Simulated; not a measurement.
# Effective band structure of Ni3Ge

Wanted: the spectral function A(k,E) of Ni3Ge along the parent's path.

Program: an electronic-structure code. Level of theory: DFT, LDA, plane-wave PAW, default files, scalar-relativistic. Results are calculated unless marked as measured.

**1. Set-up**

It takes space group Pm-3m (No. 221, cubic). The conventional cell has a = 3.530 Å, b = 3.530 Å, c = 3.530 Å, α = 90.00°, β = 90.00°, γ = 90.00°. Nearest to Ge lie 12 Ni at 2.50 Å. Ni has 8 Ni at 2.50 Å and 4 Ge at 2.50 Å nearest. Farther neighbours are not listed.

**2. Unfolding onto the small cell**

The supercell folds the bands of 4 small cells together. Projecting each state on the small cell's wave vectors undoes that and gives the initial-state part of what angle-resolved photoemission maps, without matrix elements.

The input, input.yaml:

```yaml
crystal:
  lattice:
    - [3.5303341067, 0.0, 0.0]
    - [0.0, 3.5303341067, 0.0]
    - [0.0, 0.0, 3.5303341067]
  atoms:
    - { symbol: Ge, position: [0.0, 0.0, 0.0] }
    - { symbol: Ni, position: [0.5, 0.5, 0.0], spin: 1.0 }
    - { symbol: Ni, position: [0.0, 0.5, 0.5], spin: 1.0 }
    - { symbol: Ni, position: [0.5, 0.0, 0.5], spin: 1.0 }
magnetization:
  spin_polarized: true
kpoints:
  mp_grid: { grid: [10, 10, 10] }
  band_path:
    path:
      - [[0.0, 0.0, 0.0], [0.0, 0.5, 0.0], [0.5, 0.5, 0.0], [0.0, 0.0, 0.0], [0.5, 0.5, 0.5], [0.0, 0.5, 0.0]]
      - [[0.5, 0.5, 0.5], [0.5, 0.5, 0.0]]
    npoints: 8
scf:
  occupations: { method: fermi_dirac, width: 0.05 }
  n_extra_bands: 10
hamiltonian:
  xc: lda
  pseudopotentials: { kind: paw }
output:
  forces: true
  stress: true
  dos:
    projected: true
    de: 0.05
    e_range: [-30, 12]
    nscf_kmesh: { grid: [14, 14, 14] }
  fatbands: true
  eigenstates:
    kpoints:
      - [0.0, 0.0, 0.0]
      - [0.0, 0.08333333, 0.0]
      - [0.0, 0.16666667, 0.0]
      - [0.0, 0.25, 0.0]
      - [0.0, 0.33333333, 0.0]
      - [0.0, 0.41666667, 0.0]
      # [... 44 more points ...]
      - [0.16666667, 0.0, 0.0]
      - [0.08333333, 0.0, 0.0]
    e_range: [-9.0, 4.0]
    unfold: { supercell_matrix: [[-1, 1, 1], [1, -1, 1], [1, 1, -1]] }
```

Launch:

```sh
$ dft run input.yaml --threads 2 --pin off --max-ram 6144MiB --backend cpu --events-out ev --progress --plain --runs-dir out
```

Numbers of over 12 decimals in the logs are rounded to 6 here.

The log of the run:

```text
scf.n_extra_bands = 10 over 34 filled bands (N_el = 68.0): the run solves 44 bands
Engine: dft, aarch64-unknown-linux-gnu
Pseudopotentials: kind: paw
Pseudopotential: Ge, paw, valence charge 14, recommended cutoff 420 eV (normal), Ge.paw
Pseudopotential: Ni, paw, valence charge 18, recommended cutoff 420 eV (normal), Ni.paw
Functional definition: SPW92
  exchange = slater_x
  correlation = pw_c
Crystal: 4 atoms, lattice volume = 43.999 Å³
Basis set: ecut = 420 eV, 847 PW (Γ)
Bands: 44, of which v1, the nominal top of the filled ones, is band 34 counted from 1 (33 counted from 0)
Symmetry: 48 space group operations
Space group: Pm-3m (ITA 221), of the structure as read, at distance tolerance 3.5e-5 Å
Magnetic group: BNS 221.92 (UNI 1594), of the structure as read, at distance tolerance 3.5e-5 Å
k-points: 56 of 1000
Non-local potential: Ge, projectors of the file, l = 0: 2, l = 1: 2, l = 2: 3, l = 3: 1
Non-local potential: Ni, projectors of the file, l = 0: 3, l = 1: 2, l = 2: 3, l = 3: 1
PAW form: soft (Blöchl's): semilocal exchange-correlation on the pseudo side does not see the compensation charge
PAW frozen core: Ge, regenerated for the run's functional, and the local potential with it (the file was generated under x = pbe(κ = 0.804, μ = 0.219515), c = pbe(β = 0.066725))
PAW frozen core: Ni, regenerated for the run's functional, and the local potential with it (the file was generated under x = pbe(κ = 0.804, μ = 0.219515), c = pbe(β = 0.066725))
PAW one-centre angular grid: Ge, 590 points (default); XC on 64 Gauss nodes
PAW one-centre angular grid: Ni, 590 points (default); XC on 64 Gauss nodes
Initial density: superposition of atomic densities (chi_scale 0.1, normalization cell)
Starting moments: Σ|m| = 3 μB on 3 of 4 sites
Initial wavefunctions: pseudopotential atomic-orbital guess
Functional: x = slater, c = lda
iter 1 solved again at ethr=2.43e-3 eV; its pass at ethr=3.10e-3 eV (dr2=1.65e0 eV) is discarded
SCF iter   1: F=—  HF=-21533.429284 eV  |F-HF|=—  |Δ(HF+E_count)|=         —  Δρ=1.41e-1 (↑1.41e-1 ↓7.42e-2)  dr2=1.66e0  dr2_m=4.42e0  M=0.323 μB ∫|m|=0.452 μB  β_m=0.30  ethr=2.43e-3  ⟨swp⟩=1.3  Hψ=22327  notcnv=0
Mixer restart at iter 1: flushing history
preconditioner: auto → Kerker (q_TF=auto, 2.934 Å⁻¹)  [metal: Δε(μ)=0.007 eV  Ē_g=14.585 eV  σ=0.050 eV  W_gap=0.04  n_scr=18 (ndim 8)  ℏωp=37.1 eV  f_vac=0.000  D(μ)=2.86/eV (n_scr^D=26)]
spin=Collinear: Kerker preconditioning applied to the charge; magnetization (m = ρ↑ − ρ↓) channel mixes plain (no charge-response kernel on spin).
SCF iter   2: F=—  HF=-21533.526372 eV  |F-HF|=—  |Δ(HF+E_count)|=   9.71e-2  Δρ=9.54e-2 (↑6.93e-2 ↓9.54e-2)  dr2=6.32e-1  dr2_m=2.65e0  M=0.181 μB ∫|m|=0.287 μB  β_m=0.55  ethr=2.43e-3  ⟨swp⟩=2.0  Hψ=7456  notcnv=0
SCF iter   3: F=—  HF=-21536.158569 eV  |F-HF|=—  |Δ(HF+E_count)|=    2.63e0  Δρ=5.16e-2 (↑3.23e-2 ↓5.16e-2)  dr2=4.75e-1  dr2_m=6.74e-1  M=0.083 μB ∫|m|=0.153 μB  β_m=0.77  ethr=9.30e-4  ⟨swp⟩=2.6  Hψ=8505  notcnv=0  defer=293
SCF iter   4: F=—  HF=-21537.388413 eV  |F-HF|=—  |Δ(HF+E_count)|=    1.23e0  Δρ=3.66e-2 (↑1.85e-2 ↓3.66e-2)  dr2=1.04e0  dr2_m=3.60e-2  M=0.019 μB ∫|m|=0.041 μB  β_m=0.74  ethr=6.98e-4  ⟨swp⟩=2.6  Hψ=7397  notcnv=0  defer=293
SCF iter   5: F=—  HF=-21537.252449 eV  |F-HF|=—  |Δ(HF+E_count)|=   1.36e-1  Δρ=3.78e-3 (↑3.71e-3 ↓3.78e-3)  dr2=1.54e-2  dr2_m=3.59e-3  M=0.007 μB ∫|m|=0.015 μB  β_m=0.74  ethr=6.98e-4  ⟨swp⟩=3.1  Hψ=8979  notcnv=0  defer=297
SCF iter   6: F=—  HF=-21537.246117 eV  |F-HF|=—  |Δ(HF+E_count)|=   6.33e-3  Δρ=4.57e-3 (↑4.57e-3 ↓3.72e-3)  dr2=1.51e-2  dr2_m=8.55e-5  M=0.002 μB ∫|m|=0.005 μB  β_m=0.83  ethr=2.27e-5  ⟨swp⟩=2.0  Hψ=8840  notcnv=0  defer=303
SCF iter   7: F=—  HF=-21537.246677 eV  |F-HF|=—  |Δ(HF+E_count)|=   5.60e-4  Δρ=2.07e-3 (↑1.52e-3 ↓2.07e-3)  dr2=2.92e-3  dr2_m=4.06e-5  M=-0.002 μB ∫|m|=0.003 μB  β_m=0.91  ethr=2.22e-5  ⟨swp⟩=2.5  Hψ=7510  notcnv=0  defer=303
SCF iter   8: F=—  HF=-21537.246422 eV  |F-HF|=—  |Δ(HF+E_count)|=   2.55e-4  Δρ=2.91e-4 (↑2.91e-4 ↓2.72e-4)  dr2=7.17e-5  dr2_m=2.51e-5  M=-0.001 μB ∫|m|=0.002 μB  β_m=0.95  ethr=4.29e-6  ⟨swp⟩=2.0  Hψ=6846  notcnv=0  defer=303
SCF iter   9: F=—  HF=-21537.246400 eV  |F-HF|=—  |Δ(HF+E_count)|=   2.19e-5  Δρ=1.41e-4 (↑1.40e-4 ↓1.41e-4)  dr2=3.03e-5  dr2_m=4.59e-9  M=0.000 μB ∫|m|=0.000 μB  β_m=0.98  ethr=1.05e-7  ⟨swp⟩=2.1  Hψ=7153  notcnv=0  defer=303
SCF iter  10: F=—  HF=-21537.246395 eV  |F-HF|=—  |Δ(HF+E_count)|=   5.35e-6  Δρ=2.35e-5 (↑2.35e-5 ↓1.68e-5)  dr2=5.24e-7  dr2_m=5.38e-9  M=0.000 μB ∫|m|=0.000 μB  β_m=0.99  ethr=4.46e-8  ⟨swp⟩=2.0  Hψ=6001  notcnv=0  defer=303
SCF iter  11: F=—  HF=-21537.246395 eV  |F-HF|=—  |Δ(HF+E_count)|=   1.18e-8  Δρ=1.13e-5 (↑1.13e-5 ↓1.00e-5)  dr2=1.47e-7  dr2_m=1.84e-10  M=0.000 μB ∫|m|=0.000 μB  β_m=0.99  ethr=7.71e-10  ⟨swp⟩=2.1  Hψ=7350  notcnv=0  defer=303
SCF iter  12: F=-21537.246395 eV  HF=-21537.246395 eV  |F-HF|=2.07e-9  |Δ(HF+E_count)|=   2.87e-8  Δρ=1.42e-6 (↑1.42e-6 ↓1.38e-6)  dr2=3.02e-9  dr2_m=2.84e-13  M=-0.000 μB ∫|m|=0.000 μB  ethr=1.47e-10  ⟨swp⟩=8.0  Hψ=21304  notcnv=0
SCF 1 converged in 12 iterations: F = -21537.246395 eV  dr2 = 3.02e-9
  greatest PAW one-centre occupation: 1.002 electrons in one spin orbital (limit 2), on the Ni atom at site 3 (counted from 0), in its partial waves of l = 1
WARN: the starting moments were not kept: the SCF closed with an absolute magnetisation of 7.6e-7 μB, where they sum to 3 μB in size (3 sites). That is at most 0.1 of that sum. Measured as dr2_m measures the in/out step, that magnetisation stands 3.8e-13 eV from none, at or under the dr2_threshold of 1.0e-7 eV: it is no larger than a step whose dr2_m would equal this threshold. The system may hold no moment; this SCF [...]
NSCF: frozen V_eff on 50 k-points
NSCF: frozen V_eff on 120 k-points
[...]
SCF converged after 12 iterations
Magnetization: -0.0000 μB (34.0000 up, 34.0000 down)
Absolute magnetization: 0.0000 μB (∫|ρ↑−ρ↓|, with the PAW one-centre terms)
Spin contamination: 0.0000 ħ² per cell (⟨S²⟩ above its minimum at these occupations)
Per-site moments (μB) at R_I (Å): [(3.2790198404052386e-8, 1.029733), (-1.810883366324931e-7, 1.029733), (-1.8108833616211466e-7, 1.029733), (-1.810883362299124e-7, 1.029733)]
Free energy (F): -21537.246395 eV
Harris-Foulkes:  -21537.246395 eV  (|F-HF|=2.07e-9)
Internal energy: -21537.230213 eV  (E = F + TS)
E sigma→0 (E₀):  -21537.238304 eV
Entropy (-TS):   -0.016182 eV (-4.045 meV/atom)
Fermi energy:    18.302570 eV
--- Per-component energies (eV) ---
  E_band       = -849.412192
  E_kinetic    = 970.904475
  E_local      = -12183.245258  (includes V_loc(G=0)·N_el)
  E_nonlocal   = 2344.975119
  E_hartree    = 5161.741428
  E_xc         = -332.229530
  E_vxc        = -398.013860  (∫ρ·V_xc dr)
  E_paw        = -6638.293160  (= ΣΔE_a)
  E_vpaw       = -1907.510778  (= ΣTr[D̂ρ^β])
  E_aug_tail   = 0.001359  (compensation charges beyond the density's cutoff)
  E_ewald      = -10864.295333
  E_core_change = 3.210688  (= ΣΔE_core)
  E_smearing   = -0.016182  (= −TS)
  E_closure    = 0.000000  (closes the sum)
  Σ components = -21537.246395   (vs F -21537.246395, Δ=0.00e0)
--- Forces (eV/Å), atoms counted from 1 ---
  atom   1  Ge    -0.00000000    -0.00000000     0.00000000
  atom   2  Ni     0.00000000    -0.00000000     0.00000000
  atom   3  Ni     0.00000000     0.00000000    -0.00000000
  atom   4  Ni     0.00000000    -0.00000000     0.00000000
  max |Σ_I F_I| component: 2.18e-28 eV/Å
--- Stress (GPa, compression-positive) ---
       -7.757031      -0.000000       0.000000
       -0.000000      -7.757031       0.000000
        0.000000       0.000000      -7.757031
  P = ⅓ Tr σ = -7.7570 GPa (-77.570 kbar)
--- Band table (eV; the first three rows and the last of 112) ---
  k-point 0 ↑: bands = [... 30 lower, 17.7215, 17.7215, 18.0205, 18.3247, 18.3247, 18.3247, 22.1587, 25.2055, ... 6 higher]
  k-point 1 ↑: bands = [... 30 lower, 17.7214, 17.7217, 17.9720, 18.3248, 18.5489, 18.5489, 22.4959, 25.2029, ... 6 higher]
  k-point 2 ↑: bands = [... 30 lower, 17.5962, 17.7059, 17.8425, 18.3252, 19.2607, 19.2607, 22.8766, 25.1961, ... 6 higher]
  k-point 55 ↓: bands = [... 30 lower, 17.1288, 17.1288, 17.7791, 18.0963, 18.0963, 18.0963, 18.9590, 22.4949, ... 6 higher]
```

The job ended after 24 s (2 threads of Arm Neoverse V2, shared host; peak memory 0.48 GiB).

Numbers from this step:

| Quantity | Value |
| --- | --- |
| free energy | -21537.2464 eV |
| energy at zero smearing | -21537.2383 eV |
| smearing term TS | 0.01618 eV |
| Fermi energy | 18.30 eV |
| symmetry operations | 48 |
| pressure | -7.757 GPa |
| zero of energy | Fermi level |
| share of occupied states in no projected shell | 0.0136 of the occupied states in the window |
| DOS at the Fermi level | 1.650 states/eV/cell |

A(k,E), total, spin up over k along the path and E. Zero: Fermi level.

Ten even steps from '_' (0.00 eV⁻¹) to '@' (3.31 eV⁻¹), each cell a mean:
```
__________________..________________________________--______
__________________..______________________________......____
________________....______________________________::__::____
________________::__::__________________________--__________
____________________....______________________....______..__
______________..______....__________________....________..__
____________==--..________________________::::::__..::::::++
++==::::--++------::..____..::====++==..__..::::::..____----
....==++**--++..--++++++++**##::::::++@@%%##==----------..==
**==----::--..::__..::--==--..--**++..____......::........::
__==++--::____....____::....::==__..::..--------::--::::::__
____..::________..::------==--______::==..______::......____
::::....--==--==--::::..____....::::..__..--..::--..__::++--
..__________::--====::..________....________**--::==**==..--
__________________________________________....____..____..__
__________....____________________________..__....________..
__________..____________________________..__________________
____________________..::::__________________________________
________::__________________________________________________
______....__________________________________________________
______..____________________________________________________
____________________________________________________________
```
Columns: k along the path (Å⁻¹) from 0 to 7.99 (not evenly spaced); rows upwards: E (eV) from -8.70 to 3.70.

A(k,E), total, spin dn over k along the path and E. Zero: Fermi level.

Values in eV⁻¹, 12 rows by 16 columns, each cell a mean:
```
0.01 0.05 0.03 0.01 0.04 0.44 0.00 0.02 0.00 0.00 0.03 0.00 0.01 0.31 0.49 0.02
0.01 0.03 0.03 0.01 0.37 0.32 0.01 0.03 0.01 0.01 0.03 0.03 0.11 0.54 0.22 0.02
0.04 0.02 0.07 0.05 0.33 0.24 0.26 0.02 0.02 0.02 0.02 0.15 0.42 0.18 0.15 0.28
0.11 0.08 0.13 1.03 0.51 0.11 0.12 0.06 0.11 0.12 0.13 0.55 0.77 0.42 0.45 1.04
1.35 1.33 1.67 1.29 1.10 1.37 1.39 1.77 1.58 1.60 1.91 1.50 0.88 0.77 0.73 0.98
1.24 1.45 0.79 0.39 0.37 0.43 0.81 0.67 1.08 0.96 0.50 0.88 0.88 0.74 0.71 0.49
0.41 0.52 0.75 0.70 0.80 0.96 0.77 0.91 0.37 0.50 0.84 0.46 0.54 0.60 0.44 0.73
0.27 0.08 0.15 0.59 0.85 0.59 0.29 0.07 0.27 0.26 0.08 0.59 0.73 0.96 1.16 0.75
0.06 0.01 0.14 0.31 0.18 0.06 0.02 0.08 0.07 0.07 0.12 0.28 0.28 0.18 0.02 0.18
0.01 0.04 0.33 0.01 0.01 0.27 0.44 0.10 0.00 0.00 0.12 0.06 0.04 0.02 0.02 0.01
0.00 0.09 0.29 0.00 0.00 0.01 0.01 0.00 0.00 0.00 0.00 0.00 0.01 0.03 0.02 0.00
0.00 0.11 0.01 0.00 0.00 0.00 0.00 0.00 0.00 0.00 0.00 0.00 0.00 0.01 0.01 0.00
```
Columns: k along the path (Å⁻¹) from 0 to 7.99 (not evenly spaced); rows upwards: E (eV) from -8.70 to 3.70.

Electronic bands along the path, in eV, zero at the Fermi level; # counts the bands kept:

```csv
point,up #16,up #17,up #18,up #19,down #16,down #17,down #18,down #19
Γ,-0.29,0.02,0.02,0.02,-0.29,0.02,0.02,0.02
halfway,-0.52,0.02,1.42,1.42,-0.52,0.02,1.42,1.42
X,-0.54,0.02,3.61,3.61,-0.54,0.02,3.61,3.61
halfway,-0.76,-0.47,1.24,2.19,-0.76,-0.47,1.24,2.19
M,-0.96,-0.95,0.63,0.63,-0.96,-0.95,0.63,0.63
halfway,-0.57,-0.33,0.59,2.59,-0.57,-0.33,0.59,2.59
Γ,-0.29,0.02,0.02,0.02,-0.29,0.02,0.02,0.02
halfway,-0.35,-0.15,0.74,0.74,-0.35,-0.15,0.74,0.74
R,-0.53,-0.21,-0.21,-0.21,-0.53,-0.21,-0.21,-0.21
halfway,-0.85,-0.30,0.95,1.61,-0.85,-0.30,0.95,1.61
X,-0.54,0.02,3.61,3.61,-0.54,0.02,3.61,3.61
jump to R,-0.53,-0.21,-0.21,-0.21,-0.53,-0.21,-0.21,-0.21
halfway,-0.92,-0.49,0.22,0.22,-0.92,-0.49,0.22,0.22
M,-0.96,-0.95,0.63,0.63,-0.96,-0.95,0.63,0.63
```

Of the projections kept (Ge s, Ge p, Ni s, Ni d, not projected), the largest for each band there; the rest of the weight can lie on other orbitals:

```csv
point,up #16,up #17,up #18,up #19,down #16,down #17,down #18,down #19
Γ,Ni d 1.00,Ni d 1.00,Ni d 1.00,Ni d 1.00,Ni d 1.00,Ni d 1.00,Ni d 1.00,Ni d 1.00
X,Ni d 1.00,Ni d 1.00,Ge p 0.73,Ge p 0.73,Ni d 1.00,Ni d 1.00,Ge p 0.73,Ge p 0.73
M,Ni d 1.00,Ni d 0.86,Ni d 0.80,Ni d 0.80,Ni d 1.00,Ni d 0.86,Ni d 0.80,Ni d 0.80
Γ,Ni d 1.00,Ni d 1.00,Ni d 1.00,Ni d 1.00,Ni d 1.00,Ni d 1.00,Ni d 1.00,Ni d 1.00
R,not projected 1.00,Ni d 1.00,Ni d 1.00,Ni d 1.00,not projected 1.00,Ni d 1.00,Ni d 1.00,Ni d 1.00
X,Ni d 1.00,Ni d 1.00,Ge p 0.73,Ge p 0.73,Ni d 1.00,Ni d 1.00,Ge p 0.73,Ge p 0.73
```

Peaks of A(k,E) at the labelled points: for each region the eleven nearest the zero at most, each over 6 % of that point's highest, and the highest may be left out; weight and spread sum the levels within three half widths or 0.3 eV, so near peaks share levels. Peaks of the spectral function, the first 40 of 50 rows:

```csv
point,weight on,E (eV),A (1/eV),weight near the peak,rms spread of levels (eV)
Γ,total,-3.82,3.86,0.588,0
Γ,total,-3.42,6.399,1.009,0
Γ,total,-1.46,21.57,3.496,0
Γ,total,-0.58,14.85,2.321,0
X,total,-4.9,4,0.627,0
X,total,-3.82,7.427,1.137,0
X,total,-3.42,10.55,1.664,0
X,total,-1.46,5.311,0.835,0
X,total,-0.98,12.45,1.97,0
X,total,-0.58,3.987,1.226,0.149
X,total,-0.28,4.751,0.667,0
X,total,0.02,12.89,2,0
U,total,-3.8,10.03,1.863,0.026
U,total,-3.2,7.342,1.161,0
U,total,-2.88,1.186,0.671,0.08
U,total,-2.68,3.585,0.671,0.08
U,total,-1.98,1.685,0.279,0.07
U,total,-1.3,3.564,1.158,0.079
U,total,-1.18,4.063,1.158,0.079
U,total,-0.82,7.902,1.518,0.108
U,total,-0.56,1.102,2.212,0.241
U,total,-0.32,5.652,0.978,0.065
U,total,2.58,9.938,1.622,0
K,total,-3.8,10.03,1.863,0.026
K,total,-3.2,7.342,1.161,0
K,total,-2.88,1.186,0.671,0.08
K,total,-2.68,3.585,0.671,0.08
K,total,-1.98,1.685,0.279,0.07
K,total,-1.3,3.564,1.158,0.079
K,total,-1.18,4.063,1.158,0.079
K,total,-0.82,7.902,1.518,0.108
K,total,-0.56,1.102,2.212,0.241
K,total,-0.32,5.652,0.978,0.065
K,total,2.58,9.938,1.622,0
L,total,-4.14,9.748,1.5,0
L,total,-3.8,9.579,1.5,0
L,total,-2.2,9.609,1.5,0
L,total,-1.34,10.12,2.5,0.08
L,total,-1.18,7.221,2.5,0.08
L,total,-0.52,3.496,0.5,0
```

[end of part 1 of 2]

[Logs are printed without paths, hosts, clocks, repeated set-up lines and the standing remarks that a program may print on its own settings, such as how far it seeks lower states.]

[Hosts, paths, dates, database ids (printed as entryN), source tags and the programs' standing remarks are cut or masked in the printed files.]

[Maps of the electrostatic potential energy from the program leave out the sawtooth potential of an applied field or a dipole correction, so their vacuum need not be flat; work functions include it.]
